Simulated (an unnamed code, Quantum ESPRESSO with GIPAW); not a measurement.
# From a shielding tensor to span, skew and asymmetry: 19F in SF6

A GIPAW calculation (PBEsol, plane-wave PAW, Quantum ESPRESSO with GIPAW in a patched development version; no macroscopic shape term) gives this shielding tensor, in ppm and Cartesian axes, for one F site of SF6 (atom 18; bound to S; site symmetry 1):

```
    -34.34      143.97      108.88
    143.93       93.34      167.38
    108.87      166.93       -0.87
```

The cell is the C2/m form of a database entry, atoms relaxed, static and at 0 K.

**Task.** Find the isotropic shielding, the principal values, span and skew, and the reduced anisotropy and asymmetry.

1. The isotropic value is a third of the trace: (-34.34 + 93.34 − 0.87) / 3 = 19.4 ppm.

2. Line positions depend to first order on the symmetric part alone, (σ + σᵀ)/2. The antisymmetric part, at most 0.2 ppm here, drops out. Less the isotropic value, the symmetric part is

```
    -53.72      143.95      108.88
    143.95       73.96      167.16
    108.88      167.16      -20.25
```

3. For this traceless matrix D, let p = tr(D²)/6 = 21633 and q = det(D)/2 = 3181810. With φ = arccos(q / p^(3/2)) / 3 = 0.06°, the eigenvalues are 2√p cos(φ + 120°·m): 294.2, -146.8 and -147.4. So σ11 = -128.0, σ22 = -127.4 and σ33 = 313.5 ppm.

4. Span Ω = σ33 − σ11 = 441.5 ppm. Skew κ = 3(σ_iso − σ22)/Ω = 1.00.

5. In the Haeberlen order, zz is the value farthest from σ_iso (313.5), yy the nearest (-127.4). The reduced anisotropy is σ_zz − σ_iso = 294.2 ppm and η = (σ_yy − σ_xx)/(σ_zz − σ_iso) = 0.00.

6. From the shielding alone, a static powder pattern of a rigid site is 441.5 ppm wide, with its peak 441.0 ppm from the most shielded edge; dipolar couplings among these abundant spins would blur it.

Wall times in the study that this comes from, which may hold more runs than are used here (PBEsol, SF6, 21 atoms, k-mesh 2×2×3, cutoff 55 Ry), all on 4 MPI ranks of Arm Neoverse V1, shared host:

| program | run | wall time |
| --- | --- | --- |
| Quantum ESPRESSO's pw.x | SCF | 99 s |
| Quantum ESPRESSO's gipaw.x | NMR shieldings | 16 min |

Each time is that of one step. Some steps read the files of earlier runs, which need not all be listed here.

[Banner, clock, file and message-heading lines were taken out of the pw.x and gipaw.x logs.]

[Logs are printed without paths, hosts, clocks, repeated set-up lines and the standing remarks that a program may print on its own settings, such as how far it seeks lower states.]

[Hosts, paths, dates, database ids (printed as entryN), source tags and the programs' standing remarks are cut or masked in the printed files.]

[This study's Quantum ESPRESSO runs used a patched development version (8.0dev).]
